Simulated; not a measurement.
## Magnetic state of CaMn2P2 from several starts

Wanted: the moments of CaMn2P2 and the energy of each order that was tried.

Method: PBE; plane-wave spin-polarised DFT, collinear, default PAW files, self-consistent single point.

This is a report of a sequence of runs, with most program output left out.

## 1. The starting structure

It takes space group P-3m1 (No. 164, trigonal). The conventional cell has a = 3.795 Å, b = 3.795 Å, c = 6.782 Å, α = 90.00°, β = 90.00°, γ = 120.00°. Ca has 6 P at 2.91 Å nearest. Nearest to Mn lie 4 P at 2.27 to 2.30 Å. Nearest to P lie 4 Mn at 2.27 to 2.30 Å and 3 Ca at 2.91 Å. Farther neighbours are not listed.

## 2. Order 1, typed as ferro ++

The first start has every moment pointing the same way.

Input file input.yaml:

```yaml
crystal:
  lattice:
    - [3.7945547274, 0.0, 0.0]
    - [-1.8972773637, 3.28618079, 0.0]
    - [0.0, 0.0, 6.781744]
  atoms:
    - { symbol: Ca, position: [0.0, 0.0, 0.0] }
    - { symbol: Mn, position: [0.33333333, 0.66666667, 0.61665], spin: 3.5 }
    - { symbol: Mn, position: [0.66666667, 0.33333333, 0.38335], spin: 3.5 }
    - { symbol: P, position: [0.66666667, 0.33333333, 0.718005] }
    - { symbol: P, position: [0.33333333, 0.66666667, 0.281995] }
magnetization:
  spin_polarized: true
kpoints:
  mp_grid: { grid: [10, 10, 6] }
hamiltonian:
  xc: pbe
scf:
  occupations: { method: fermi_dirac, width: 0.15 }
  lower_state_search: "off"
checkpoint:
  write: ground.run
  compress: false
  write_wavefunctions: false
  write_every: 100000
```

Command:

```
> dft run input.yaml --threads 4 --pin off --max-ram 8192MiB --backend cpu --events-out ev --progress --plain --runs-dir out
```

Wall time 12 s (4 threads of Arm Neoverse V1, shared host); peak memory 0.59 GiB.

Site moment by atom:

```
atom  site moment (μB)
 Ca1              0.00
 Mn2              1.83
 Mn3              1.83
  P4             -0.08
  P5             -0.08
```

The run ends ferromagnetic, with moments up to 1.83 μB.

## 3. Start 2: antiferro +−

Now an order with opposed moments, at the same cutoff and smearing.

input.yaml, as its differences from that of step 2:

```diff
@@ -8,3 +8,3 @@
     - { symbol: Mn, position: [0.33333333, 0.66666667, 0.61665], spin: 3.5 }
-    - { symbol: Mn, position: [0.66666667, 0.33333333, 0.38335], spin: 3.5 }
+    - { symbol: Mn, position: [0.66666667, 0.33333333, 0.38335], spin: -3.5 }
     - { symbol: P, position: [0.66666667, 0.33333333, 0.718005] }
```

Wall time 18 s (4 threads); peak memory 0.59 GiB.

Site moment by atom:

```
atom  site moment (μB)
 Ca1              0.00
 Mn2              2.27
 Mn3             -2.27
  P4             -0.03
  P5              0.03
```

The run ends antiferromagnetic, with moments up to 2.27 μB, 3.97 meV an atom below the first run in free energy.

## 4. Start 3: antiferro q=(0,0,1/2) +−+−

Wavevectors q are in fractions of the reciprocal vectors of the first cell as typed.

The cell is doubled to 10 atoms to hold this order.

input.yaml, the sections that differ from step 3:

```yaml
crystal:
  lattice:
    - [3.7945547274, 0.0, 0.0]
    - [-1.8972773637, 3.28618079, 0.0]
    - [0.0, 0.0, 13.563488]
  atoms:
    - { symbol: Ca, position: [0.0, 0.0, 0.0] }
    - { symbol: Ca, position: [0.0, 0.0, 0.5] }
    - { symbol: Mn, position: [0.33333333, 0.66666667, 0.308325], spin: 3.5 }
    - { symbol: Mn, position: [0.33333333, 0.66666667, 0.808325], spin: -3.5 }
    - { symbol: Mn, position: [0.66666667, 0.33333333, 0.191675], spin: 3.5 }
    - { symbol: Mn, position: [0.66666667, 0.33333333, 0.691675], spin: -3.5 }
    - { symbol: P, position: [0.66666667, 0.33333333, 0.3590025] }
    - { symbol: P, position: [0.66666667, 0.33333333, 0.8590025] }
    - { symbol: P, position: [0.33333333, 0.66666667, 0.1409975] }
    - { symbol: P, position: [0.33333333, 0.66666667, 0.6409975] }
kpoints:
  mp_grid: { grid: [10, 10, 3] }
# magnetization, hamiltonian, scf, checkpoint: as in step 3
```

It took 9.2 s on 4 threads; peak memory 0.9 GiB.

Site moment by atom:

```
atom  site moment (μB)
 Ca1              0.00
 Ca2              0.00
 Mn3              1.88
 Mn4             -1.88
 Mn5              1.88
 Mn6             -1.88
  P7             -0.08
  P8              0.08
  P9             -0.08
 P10              0.08
```

The run ends antiferromagnetic, with moments up to 1.88 μB, 5.70 meV an atom below the first run in free energy.

## 5. Order 4, typed as antiferro q=(0,1/2,0) +−+−

The density is converged from the given moments; the state reached depends on that start.

This order needs a doubled cell of 10 atoms.

This run holds the same structure in another cell (b 3.795 → 7.589 Å, c 13.563 → 6.782 Å).

input.yaml, the sections that differ from step 4:

```yaml
crystal:
  lattice:
    - [3.7945547274, 0.0, 0.0]
    - [-3.7945547274, 6.57236158, 0.0]
    - [0.0, 0.0, 6.781744]
  atoms:
    - { symbol: Ca, position: [0.0, 0.0, 0.0] }
    - { symbol: Ca, position: [0.0, 0.5, 0.0] }
    - { symbol: Mn, position: [0.33333333, 0.333333335, 0.61665], spin: 3.5 }
    - { symbol: Mn, position: [0.33333333, 0.833333335, 0.61665], spin: -3.5 }
    - { symbol: Mn, position: [0.66666667, 0.166666665, 0.38335], spin: 3.5 }
    - { symbol: Mn, position: [0.66666667, 0.666666665, 0.38335], spin: -3.5 }
    - { symbol: P, position: [0.66666667, 0.166666665, 0.718005] }
    - { symbol: P, position: [0.66666667, 0.666666665, 0.718005] }
    - { symbol: P, position: [0.33333333, 0.333333335, 0.281995] }
    - { symbol: P, position: [0.33333333, 0.833333335, 0.281995] }
kpoints:
  mp_grid: { grid: [10, 5, 6] }
# magnetization, hamiltonian, scf, checkpoint: as in step 4
```

It took 32 s on 4 threads; peak memory 1.5 GiB; 2.1 min of CPU time.

The run ends antiferromagnetic, with moments up to 1.91 μB, 10.2 meV an atom above the first run in free energy.

## 6. Run 5 (antiferro q=(0,1/2,0) +−−+)

This order needs a doubled cell of 10 atoms.

input.yaml, as its differences from that of step 5:

```diff
@@ -10,4 +10,4 @@
     - { symbol: Mn, position: [0.33333333, 0.833333335, 0.61665], spin: -3.5 }
-    - { symbol: Mn, position: [0.66666667, 0.166666665, 0.38335], spin: 3.5 }
-    - { symbol: Mn, position: [0.66666667, 0.666666665, 0.38335], spin: -3.5 }
+    - { symbol: Mn, position: [0.66666667, 0.166666665, 0.38335], spin: -3.5 }
+    - { symbol: Mn, position: [0.66666667, 0.666666665, 0.38335], spin: 3.5 }
     - { symbol: P, position: [0.66666667, 0.166666665, 0.718005] }
```

Wall time 30 s (4 threads); peak memory 1.5 GiB.

The run ends antiferromagnetic, with moments up to 2.00 μB, 7.93 meV an atom above the first run in free energy.

## 7. Start 6: antiferro q=(0,1/2,1/2) +−+−

The cell is doubled to 10 atoms to hold this order.

This run holds the same structure in another cell (c 6.782 → 7.771 Å, α 90.0 → 60.8°, β 90.0 → 104.1°).

input.yaml, the sections that differ from step 6:

```yaml
crystal:
  lattice:
    - [3.7945547274, 0.0, 0.0]
    - [-3.7945547274, 6.57236158, 0.0]
    - [-1.8972773637, 3.28618079, 6.781744]
  atoms:
    - { symbol: Ca, position: [0.0, 0.0, 0.0] }
    - { symbol: Ca, position: [0.0, 0.5, 0.0] }
    - { symbol: Mn, position: [0.33333333, 0.025008335, 0.61665], spin: 3.5 }
    - { symbol: Mn, position: [0.33333333, 0.525008335, 0.61665], spin: -3.5 }
    - { symbol: Mn, position: [0.66666667, 0.974991665, 0.38335], spin: 3.5 }
    - { symbol: Mn, position: [0.66666667, 0.474991665, 0.38335], spin: -3.5 }
    - { symbol: P, position: [0.66666667, 0.807664165, 0.718005] }
    - { symbol: P, position: [0.66666667, 0.307664165, 0.718005] }
    - { symbol: P, position: [0.33333333, 0.192335835, 0.281995] }
    - { symbol: P, position: [0.33333333, 0.692335835, 0.281995] }
kpoints:
  mp_grid: { grid: [10, 10, 10] }
# magnetization, hamiltonian, scf, checkpoint: as in step 6
```

Run time: 72 s. Hardware: 4 threads; peak memory 3.3 GiB.

The run ends antiferromagnetic, with moments up to 1.95 μB, 7.76 meV an atom above the first run in free energy.

## 8. Ranking

Lowest of the starts tried; no proof of the ground state. Ranking, by row:

```
                 typed order        final state  order kept  energy over the lowest (meV an atom)  energy (meV a magnetic atom)  largest moment (μB)  net moment (μB a cell)  atoms
  antiferro q=(0,0,1/2) +-+-  antiferromagnetic         yes                                     0                             0                 1.88                       0     10
                antiferro +-  antiferromagnetic         yes                                 1.736                         4.339                2.273                       0      5
                    ferro ++      ferromagnetic         yes                                 5.705                         14.26                1.829                   3.816      5
antiferro q=(0,1/2,1/2) +-+-  antiferromagnetic         yes                                 13.46                         33.65                1.946                       0     10
  antiferro q=(0,1/2,0) +--+  antiferromagnetic         yes                                 13.64                         34.09                2.004                       0     10
  antiferro q=(0,1/2,0) +-+-  antiferromagnetic         yes                                 15.87                         39.67                1.911                       0     10
```

## 9. Do the couplings give these energies?

Couplings from a run on the lowest state (constrained moments), the nearest shells, then any above a tenth of the largest J:

```
 pair  distance (Å)  mean J (meV)  range within the shell (meV)
Mn–Mn          2.70         0.413                             0
Mn–Mn          3.79          1.92                             0
Mn–Mn          4.66          3.41                             0
Mn–Mn          5.64        -0.657                             0
Mn–Mn          6.01         0.200                             0
Mn–Mn          6.57         0.233                             0
Mn–Mn          6.78        -0.660                             0
Mn–Mn          6.80        -0.283                             0
Mn–Mn          8.06        -0.428                             0
Mn–Mn          9.44        -0.175                          0.42
```

With E = −Σ J e·e over ordered pairs, summed pair by pair out to 9.68 Å, the orders cost (meV a magnetic atom):

```
                 typed order  self-consistent  from the couplings
  antiferro q=(0,0,1/2) +-+-              0.0                 0.0
                antiferro +-              4.3                29.6
                    ferro ++             14.3                15.5
antiferro q=(0,1/2,1/2) +-+-             33.7                46.0
  antiferro q=(0,1/2,0) +--+             34.1                28.3
  antiferro q=(0,1/2,0) +-+-             39.7                44.4
```

## 10. Summary of results

```yaml
lowest_state_found: antiferromagnetic (typed antiferro q=(0,0,1/2) +−+−)
largest_site_moment_in_that_state: 1.88 μB
net_moment_a_cell_in_that_state: 0 μB
next_state: antiferromagnetic, 4.34 meV a magnetic atom higher
```

What this shows: Of the runs that finished, the antiferromagnetic state from the start «antiferro q=(0,0,1/2) +−+−» lies lowest, with moments up to 1.88 μB, 4.3 meV a magnetic atom below the next, another antiferromagnetic state. The couplings rank the orders otherwise than the self-consistent runs; why was not tested. These are free energies at a smearing of 0.15 eV; extrapolated to zero width the step to the next state is 9.96 meV a magnetic atom.

Caveats: The k meshes of the cells are not all equivalent, which blurs small differences. Only free energies at a smearing of 0.15 eV are compared; with states at the Fermi level the differences shift at zero width. Only 6 distinct collinear end states were compared; further patterns, canted and longer-period orders are not in the ranking. The cell is a computed entry of a database, at its computed volume; whether it is the phase that this substance takes at low temperature was not checked, so the results belong to this structure alone. The program's own search for lower states was off in the run that this rests on.

[Logs and program files are shortened in this print: banners, set-up blocks, solver, clock and traceback lines can be left out without a mark of their own.]

[Logs are printed without paths, hosts, clocks, repeated set-up lines and the standing remarks that a program may print on its own settings, such as how far it seeks lower states.]

[Hosts, paths, dates, database ids (printed as entryN), source tags and the programs' standing remarks are cut or masked in the printed files.]

[Where a cell is said to come from a database of computed structures, the database is the Materials Project.]
